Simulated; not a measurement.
# Magnetic state of hypothetical GdCd2N2 from several starts

Wanted: the moments of hypothetical GdCd2N2 and the energy of each order that was tried.

Program: an electronic-structure code. Level of theory: PBEsol with U = 3.6 eV on Gd f; plane-wave spin-polarised DFT, collinear, default PAW files, relaxation of atoms and cell. Results are calculated unless marked as measured.

### 1. Starting point

The structure is trigonal, space group P-3m1 (No. 164). The conventional cell has a = 4.341 Å, b = 4.341 Å, c = 7.239 Å, α = 90.00°, β = 90.00°, γ = 120.00°. Nearest to Gd lie 6 N at 3.17 Å. Cd has 4 N at 2.60 to 2.69 Å nearest. N has 4 Cd at 2.60 to 2.69 Å and 3 Gd at 3.17 Å nearest. invented: EuZn2Sb2 (P-3m1) with Cd for Zn, Gd for Eu, N for Sb. Farther neighbours and most contacts between anions are not listed.

### 2. A first, coarse relaxation

Lattice and positions are set free, within the symmetry that the program keeps.

Contents of input.yaml:

```yaml
crystal:
  lattice:
    - [4.340648, 0.0, 0.0]
    - [-2.170324, 3.759111, 0.0]
    - [0.0, 0.0, 7.238683]
  atoms:
    - { symbol: Gd, position: [0.0, 0.0, 0.0], spin: 7.0 }
    - { symbol: Cd, position: [0.66666667, 0.33333333, 0.36150299] }
    - { symbol: Cd, position: [0.33333333, 0.66666667, 0.63849701] }
    - { symbol: "N", position: [0.66666667, 0.33333333, 0.73257433] }
    - { symbol: "N", position: [0.33333333, 0.66666667, 0.26742567] }
magnetization:
  spin_polarized: true
kpoints:
  mp_grid: { grid: [6, 6, 4] }
hamiltonian:
  xc: pbesol
  hubbard: { sites: [{ species: Gd, l: f, u_eff: 3.6 }] }
scf:
  occupations: { method: fermi_dirac, width: 0.02 }
  lower_state_search: "off"
relax:
  adjacent_minimum: "off"
  f_tol: 0.05
  max_steps: 40
  cell: { stress_tol: 0.5 }
```

Started as:

```bash
> dft run input.yaml --threads 2 --pin off --max-ram 5120MiB --backend cpu --events-out ev --progress --plain --runs-dir out
```

Planned after this: relaxing the structure; run 1 (ferro +); start 2: antiferro q=(0,1/2,0) +−; ranking. Settings of the main run: cutoff 420 eV, 10×10×4 k-mesh, Fermi-Dirac occupations, smearing width 0.02 eV, search for lower states off, start orbitals atoms.

Before running: what should come out for the largest site moment in that state and net moment a cell in that state?

The site moments add up to 6.77 μB, near the cell's 6.96 μB; the rest lies between the atoms. Of the runs that finished, the ferromagnetic state from the start «ferro +» lies lowest, with moments up to 6.86 μB, 2.8 meV a magnetic atom below the next, an antiferromagnetic state. The moments on Gd change by no more than 1 % between the orders, so they keep their size.

```
lowest state found                : ferromagnetic (started as ferro +)
largest site moment in that state : 6.86 μB
net moment a cell in that state   : 6.96 μB
next state                        : antiferromagnetic, 2.85 meV a magnetic atom higher
```

These are free energies at a smearing of 0.02 eV. Over both relaxations the volume changed by -34.1 %. The shortest Gd–Gd distance went from 4.34 to 3.49 Å.

[Logs and program files are shortened in this print: banners, set-up blocks, solver, clock and traceback lines can be left out without a mark of their own.]

Wall times in the study that this comes from, which may hold more runs than are used here (PBEsol+U, spin-polarised, GdCd2N2, cutoff 420 eV), all on 2 threads of Arm Neoverse V2, shared host:

| run | atoms | k-mesh | wall time |
| --- | --- | --- | --- |
| cell relaxation | 5 | 6×6×4 | 66 s |
| cell relaxation | 5 | 10×10×4 | 34 s |
| SCF | 5 | 10×10×4 | 11 s |
| SCF | 10 | 10×5×4 | 34 s |

[Logs are printed without paths, hosts, clocks, repeated set-up lines and the standing remarks that a program may print on its own settings, such as how far it seeks lower states.]

[Hosts, paths, dates, database ids (printed as entryN), source tags and the programs' standing remarks are cut or masked in the printed files.]

[Where a cell is said to come from a database of computed structures, the database is the Materials Project.]
